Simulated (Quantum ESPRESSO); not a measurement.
# Collinear magnetic orders of Ce2SO2 with Quantum ESPRESSO

Aim: find out which collinear order of Ce2SO2 costs least.

Main program and level: Quantum ESPRESSO 7.5; PBE with U = 6 eV on Ce f (atomic projectors); plane waves with SSSP 1.3 efficiency PBE potentials, no spin-orbit coupling.

### Step 1. Set-up

The structure is trigonal, space group P-3m1 (No. 164). Conventional cell: a = 3.979 Å, b = 3.979 Å, c = 6.875 Å, α = 90.00°, β = 90.00°, γ = 120.00°. Nearest to Ce lie 4 O at 2.38 to 2.39 Å and 3 S at 3.00 Å. Nearest to S lie 6 Ce at 3.00 Å. Nearest to O lie 4 Ce at 2.38 to 2.39 Å. Farther neighbours and most contacts between anions are not listed.

Coordinates:

```cif
data_structure
_symmetry_space_group_name_H-M 'P 1'
_symmetry_Int_Tables_number 1
_cell_length_a 3.9793
_cell_length_b 3.9793
_cell_length_c 6.8746
_cell_angle_alpha 90.000
_cell_angle_beta 90.000
_cell_angle_gamma 120.000
_cell_volume 94.27
loop_
_atom_site_label
_atom_site_type_symbol
_atom_site_fract_x
_atom_site_fract_y
_atom_site_fract_z
_atom_site_occupancy
Ce1 Ce 0.66667 0.33333 0.72020 1
Ce2 Ce 0.33333 0.66667 0.27980 1
S3 S 0.00000 0.00000 0.00000 1
O4 O 0.33333 0.66667 0.62666 1
O5 O 0.66667 0.33333 0.37334 1
```

The cell comes from Materials Project 2023-11-01, a database of computed structures, and need not be the stable phase.

The settings of this session are cheaper than careful work needs (see the inputs), so it shows what such settings give, not the properties of the crystal.

### Step 2. Run 1, typed as ferro ++

The signs are those of the starting moments on the seeded atoms, the atoms that are given a moment.

Contents of pw.in:

```
&CONTROL
  calculation = 'scf'
  prefix = 'pwscf'
  outdir = './tmp'
  pseudo_dir = './pseudo'
  disk_io = 'nowf'
/
&SYSTEM
  ibrav = 0
  celldm(1) = 8
  nat = 5
  ntyp = 3
  ecutwfc = 55
  ecutrho = 440
  nbnd = 28
  occupations = 'smearing'
  smearing = 'fd'
  degauss = 0.00734986
  nspin = 2
  starting_magnetization(1) = 0.0833
  starting_magnetization(2) = 0
  starting_magnetization(3) = 0
/
&ELECTRONS
  conv_thr = 1d-08
  electron_maxstep = 150
  mixing_beta = 0.3
/
ATOMIC_SPECIES
Ce    140.1160 Ce.paw.z_12.atompaw.wentzcovitch.v1.2.upf
S      32.0600 s_pbe_v1.4.uspp.F.UPF
O      15.9990 O.pbe-n-kjpaw_psl.0.1.UPF
CELL_PARAMETERS alat
   0.9399630996981    0.0000000000000    0.0000000000000
  -0.4699815498491    0.8140319229544    0.0000000000000
   0.0000000000000    0.0000000000000    1.6238957711985
ATOMIC_POSITIONS crystal
Ce      0.6666666700    0.3333333300    0.7202039700
Ce      0.3333333300    0.6666666700    0.2797960300
S       0.0000000000    0.0000000000    0.0000000000
O       0.3333333300    0.6666666700    0.6266647500
O       0.6666666700    0.3333333300    0.3733352500
K_POINTS automatic
4 4 2 0 0 0
HUBBARD {atomic}
U Ce-4f 6.0000
```

Command:

```bash
$ OMP_NUM_THREADS=1 mpirun -n 2 pw.x -nk 2 -in pw.in > pw.out
```

Output:

```text
Program PWSCF v.7.5 starts

     file Ce.paw.z_12.atompaw.wentzcovitch.v1.2.upf: wavefunction(s)  6S 0P 5D 0D 4F 0F renormalized
     file O.pbe-n-kjpaw_psl.0.1.UPF: wavefunction(s)  2P renormalized
     Message from routine setup:
     using ibrav=0 with symmetry is DISCOURAGED, use correct ibrav instead

     K-points division:     npool     =       2
     Subspace diagonalization in iterative solution of the eigenvalue problem:

     G-vector sticks info
     --------------------
     sticks:   dense  smooth     PW     G-vecs:    dense   smooth      PW
     Sum        1723     847    253                99165    35107    5385

     Using Slab Decomposition

     bravais-lattice index     =            0
     lattice parameter (alat)  =       8.0000  a.u.
     unit-cell volume          =     636.1805 (a.u.)^3
     number of atoms/cell      =            5
     number of atomic types    =            3
     number of electrons       =        42.00
     number of Kohn-Sham states=           28
     kinetic-energy cutoff     =      55.0000  Ry
     charge density cutoff     =     440.0000  Ry
     scf convergence threshold =      1.0E-08
     mixing beta               =       0.3000
     number of iterations used =            8  plain     mixing
     Exchange-correlation= SLA  PW   PBX  PBC
                           (   1   4   3   4   0   0   0)
     Hubbard projectors: atomic
     Hubbard parameters of DFT+U (Dudarev formulation) in eV:
     U(Ce-4f) =  6.0000

     Internal variables: lda_plus_u =T, lda_plus_u_kind = 0

     Internal variables: orbital_resolved =F, hub_pot_fix =F, apply_U = F

     celldm(1)=   8.000000  celldm(2)=   0.000000  celldm(3)=   0.000000
     celldm(4)=   0.000000  celldm(5)=   0.000000  celldm(6)=   0.000000

     crystal axes: (cart. coord. in units of alat)
               a(1) = (   0.939963   0.000000   0.000000 )
               a(2) = (  -0.469982   0.814032   0.000000 )
               a(3) = (   0.000000   0.000000   1.623896 )

     reciprocal axes: (cart. coord. in units 2 pi/alat)
               b(1) = (  1.063872  0.614227 -0.000000 )
               b(2) = (  0.000000  1.228453  0.000000 )
               b(3) = (  0.000000 -0.000000  0.615803 )

     PseudoPot. # 1 for Ce read from file:
     Ce.paw.z_12.atompaw.wentzcovitch.v1.2.upf
     Pseudo is Projector augmented-wave + core cor, Zval = 12.0
     Generated using ATOMPAW code
     Shape of augmentation charge: BESSEL
     Using radial grid of 1102 points,  8 beta functions with:
                l(1) =   0
                l(2) =   0
                l(3) =   1
                l(4) =   1
                l(5) =   2
                l(6) =   2
                l(7) =   3
                l(8) =   3
     Q(r) pseudized with 0 coefficients

     PseudoPot. # 2 for S  read from file:
     s_pbe_v1.4.uspp.F.UPF
     Pseudo is Ultrasoft + core correction, Zval =  6.0
     Generated by new atomic code, or converted to UPF format
     Using radial grid of  907 points,  6 beta functions with:
                l(1) =   0
                l(2) =   0
                l(3) =   1
                l(4) =   1
                l(5) =   2
                l(6) =   2
     Q(r) pseudized with  8 coefficients,  rinner =    1.300   1.300   1.300
                                                       1.300   1.300

     PseudoPot. # 3 for O  read from file:
     O.pbe-n-kjpaw_psl.0.1.UPF
     Pseudo is Projector augmented-wave + core cor, Zval =  6.0
     Generated using "atomic" code by A. Dal Corso  v.5.0.99 svn rev. 10869
     Shape of augmentation charge: BESSEL
     Using radial grid of 1095 points,  4 beta functions with:
                l(1) =   0
                l(2) =   0
                l(3) =   1
                l(4) =   1
     Q(r) pseudized with 0 coefficients

     atomic species   valence    mass     pseudopotential
     Ce               12.00   140.11600     Ce( 1.00)
     S                 6.00    32.06000     S ( 1.00)
     O                 6.00    15.99900     O ( 1.00)

     Starting magnetic structure
     atomic species   magnetization
     Ce              0.083
     S               0.000
     O               0.000

     12 Sym. Ops., with inversion, found

   Cartesian axes

     site n.     atom                  positions (alat units)
         1        Ce     tau(   1) = (   0.4699816   0.2713440   1.1695362  )
         2        Ce     tau(   2) = (  -0.0000000   0.5426880   0.4543596  )
         3        S      tau(   3) = (   0.0000000   0.0000000   0.0000000  )
         4        O      tau(   4) = (  -0.0000000   0.5426880   1.0176382  )
         5        O      tau(   5) = (   0.4699816   0.2713440   0.6062575  )

     number of k points=     8  Fermi-Dirac smearing, width (Ry)=  0.0073
                       cart. coord. in units 2pi/alat
        k(    1) = (   0.0000000   0.0000000   0.0000000), wk =   0.0312500
        k(    2) = (   0.0000000   0.0000000  -0.3079015), wk =   0.0312500
        k(    3) = (   0.0000000   0.3071133   0.0000000), wk =   0.1875000
        k(    4) = (   0.0000000   0.3071133  -0.3079015), wk =   0.1875000
        k(    5) = (   0.0000000  -0.6142265   0.0000000), wk =   0.0937500
        k(    6) = (   0.0000000  -0.6142265  -0.3079015), wk =   0.0937500
        k(    7) = (   0.2659679   0.4606699   0.0000000), wk =   0.1875000
        k(    8) = (   0.2659679   0.4606699  -0.3079015), wk =   0.1875000

     Dense  grid:    99165 G-vectors     FFT dimensions: (  54,  54,  90)

     Smooth grid:    35107 G-vectors     FFT dimensions: (  36,  36,  64)

     Generating pointlists ...
     new r_m :   0.2324 (alat units)  1.8588 (a.u.) for type    1
     new r_m :   0.2920 (alat units)  2.3357 (a.u.) for type    2
     new r_m :   0.2324 (alat units)  1.8588 (a.u.) for type    3

     Initial potential from superposition of free atoms

     starting charge      41.9860, renormalised to      42.0000

     STARTING HUBBARD OCCUPATIONS:

     =================== HUBBARD OCCUPATIONS ===================
     ------------------------ ATOM    1 ------------------------
     Tr[ns(  1)] (up, down, total) =   1.00000  0.00000  1.00000
     Atomic magnetic moment for atom   1 =   1.00000
     [... lines left out ...]
     ------------------------ ATOM    2 ------------------------
     Tr[ns(  2)] (up, down, total) =   1.00000  0.00000  1.00000
     Atomic magnetic moment for atom   2 =   1.00000
     [... lines left out ...]
     Number of occupied Hubbard levels =    2.0000

     Atomic wfc used for Hubbard projectors are NOT orthogonalized

     Starting wfcs are   76 randomized atomic wfcs
     Checking if some PAW data can be deallocated...

     Self-consistent Calculation

     iteration #  1     ecut=    55.00 Ry     beta= 0.30
     Davidson diagonalization with overlap
     ethr =  1.00E-02,  avg # of iterations =  2.2

     =================== HUBBARD OCCUPATIONS ===================
     ------------------------ ATOM    1 ------------------------
     Tr[ns(  1)] (up, down, total) =   0.24884  0.10945  0.35829
     Atomic magnetic moment for atom   1 =   0.13939
     [... lines left out ...]
     ------------------------ ATOM    2 ------------------------
     Tr[ns(  2)] (up, down, total) =   0.24884  0.10945  0.35829
     Atomic magnetic moment for atom   2 =   0.13939
     [... lines left out ...]
     Number of occupied Hubbard levels =    0.7166

     total energy              =   -1071.81560657 Ry
     estimated scf accuracy    <       2.25232578 Ry

     total magnetization       =     0.67 Bohr mag/cell
     absolute magnetization    =     0.78 Bohr mag/cell

     iteration #  2     ecut=    55.00 Ry     beta= 0.30
     Davidson diagonalization with overlap
     ethr =  5.36E-03,  avg # of iterations =  4.4

     total energy              =   -1072.26733246 Ry
     estimated scf accuracy    <       0.47039113 Ry

     total magnetization       =     2.00 Bohr mag/cell
     absolute magnetization    =     2.21 Bohr mag/cell

     iteration #  3     ecut=    55.00 Ry     beta= 0.30
     Davidson diagonalization with overlap
     ethr =  1.12E-03,  avg # of iterations =  4.5

     negative rho (up, down):  0.000E+00 8.233E-04

     total energy              =   -1072.09066622 Ry
     estimated scf accuracy    <       0.31116551 Ry

     total magnetization       =     2.00 Bohr mag/cell
     absolute magnetization    =     2.23 Bohr mag/cell

     [... further iterations left out ...]

     iteration # 41     ecut=    55.00 Ry     beta= 0.30
     Davidson diagonalization with overlap
     ethr =  1.34E-10,  avg # of iterations =  8.8

     negative rho (up, down):  0.000E+00 8.615E-03

     total energy              =   -1072.17019897 Ry
     estimated scf accuracy    <       0.00000003 Ry

     total magnetization       =     2.00 Bohr mag/cell
     absolute magnetization    =     2.15 Bohr mag/cell

     iteration # 42     ecut=    55.00 Ry     beta= 0.30
     Davidson diagonalization with overlap
     ethr =  7.45E-11,  avg # of iterations =  4.9

     negative rho (up, down):  0.000E+00 8.614E-03

     total energy              =   -1072.17019897 Ry
     estimated scf accuracy    <       0.00000002 Ry

     total magnetization       =     2.00 Bohr mag/cell
     absolute magnetization    =     2.15 Bohr mag/cell

     iteration # 43     ecut=    55.00 Ry     beta= 0.30
     Davidson diagonalization with overlap
     ethr =  5.93E-11,  avg # of iterations =  3.8

     negative rho (up, down):  0.000E+00 8.615E-03

     total energy              =   -1072.17019899 Ry
     estimated scf accuracy    <       0.00000001 Ry

     total magnetization       =     2.00 Bohr mag/cell
     absolute magnetization    =     2.15 Bohr mag/cell

     iteration # 44     ecut=    55.00 Ry     beta= 0.30
     Davidson diagonalization with overlap
     ethr =  2.39E-11,  avg # of iterations =  4.1

     negative rho (up, down):  0.000E+00 8.617E-03

     Magnetic moment per site  (integrated on atomic sphere of radius R)
     atom   1 (R=0.232)  charge=  7.3488  magn=  0.9233
     atom   2 (R=0.232)  charge=  7.3488  magn=  0.9233
     atom   3 (R=0.292)  charge=  5.6216  magn= -0.0010
     atom   4 (R=0.232)  charge=  6.3013  magn= -0.0159
     atom   5 (R=0.232)  charge=  6.3013  magn= -0.0159

     End of self-consistent calculation

     =================== HUBBARD OCCUPATIONS ===================
     ------------------------ ATOM    1 ------------------------
     Tr[ns(  1)] (up, down, total) =   1.06970  0.10694  1.17664
     Atomic magnetic moment for atom   1 =   0.96276
     [... lines left out ...]
     ------------------------ ATOM    2 ------------------------
     Tr[ns(  2)] (up, down, total) =   1.06970  0.10694  1.17664
     Atomic magnetic moment for atom   2 =   0.96276
     [... lines left out ...]
     Number of occupied Hubbard levels =    2.3533

     [... lines left out ...]
     the Fermi energy is    11.5811 ev

!    total energy              =   -1072.17019900 Ry
     estimated scf accuracy    <          4.1E-10 Ry
     smearing contrib. (-TS)   =      -0.00000007 Ry
     internal energy E=F+TS    =   -1072.17019893 Ry

     The total energy is F=E-TS. E is the sum of the following terms:
     one-electron contribution =     -37.29327850 Ry
     hartree contribution      =      47.87665684 Ry
     xc contribution           =     -51.27909353 Ry
     ewald contribution        =    -202.74674451 Ry
     Hubbard energy            =       0.08809355 Ry
     one-center paw contrib.   =    -828.81583278 Ry

     total magnetization       =     2.00 Bohr mag/cell
     absolute magnetization    =     2.15 Bohr mag/cell

     convergence has been achieved in  44 iterations

=------------------------------------------------------------------------------=
   JOB DONE.
=------------------------------------------------------------------------------=
```

It took 5.2 min on 2 MPI ranks of Arm Neoverse V1, shared host; peak memory 1.2 GiB; 10 min of CPU time.

Spin moment in the atom's sphere by atom:

| atom | spin moment in the atom's sphere (μB) |
| --- | --- |
| Ce1 | 0.923 |
| Ce2 | 0.923 |
| S3 | -0.001 |
| O4 | -0.016 |
| O5 | -0.016 |

This step gave:

* smearing term TS: 9.38e-7 eV
* magnetization: 2 μB
* absolute magnetization: 2.151 μB
* final state: ferromagnetic

Spin density in the ac plane at fractional y = 0.333, with atoms of Ce and O within 0.2 Å of it.

Ten even steps from '0' (0.0 e/Å³) to '9' (1.4 e/Å³), each cell a mean:
```
00000000000000
00000000000000
00000000000000
00000000121000
00000000152000
00000001475100
00000002697200
00000001475100
00000000142000
00000000010000
00000000000000
00000000000000
00000000000000
00000000000000
00000000000000
00000000000000
00000000000000
00000000000000
00000000000000
00000000000000
00000000000000
00000000000000
00000000000000
00000000000000
```
Columns run along a (4.0 Å), rows up along c (6.9 Å). Atoms in or near the plane, at fractional coordinates: Ce at (0.67, 0.72), O at (0.67, 0.37).

Valence density in the ac plane at fractional y = 0.333, with atoms of Ce and O within 0.2 Å of it. It is the smooth field of the valence electrons, not physical close to the nuclei.

Ten even steps from '_' (0.0 e/Å³) to '@' (6.3 e/Å³), each cell a mean:
```
____________________________
____________________________
____________________________
______________....::::..____
____________..::------::..__
____________..----::::--..__
____________..--::..::--::__
____________..----::----..__
______________::------::..__
________________..::....____
____________________________
____________________________
________________..::::..____
______________::++##++::____
______________--%%@@@@==..__
______________::##@@%%--..__
______________..--==--..____
__________________....______
____________________________
____________________________
____________________________
____________________________
____________________________
____________________________
```
Columns run along a (4.0 Å), rows up along c (6.9 Å). Atoms in or near the plane, at fractional coordinates: Ce at (0.67, 0.72), O at (0.67, 0.37).

(Part 1 of 2 ends here.)

[Logs and program files are shortened in this print: banners, set-up blocks, solver, clock and traceback lines can be left out without a mark of their own.]

[Logs are printed without paths, hosts, clocks, repeated set-up lines and the standing remarks that a program may print on its own settings, such as how far it seeks lower states.]

[Hosts, paths, dates, database ids (printed as entryN), source tags and the programs' standing remarks are cut or masked in the printed files.]

[Where a cell is said to come from a database of computed structures, the database is the Materials Project.]
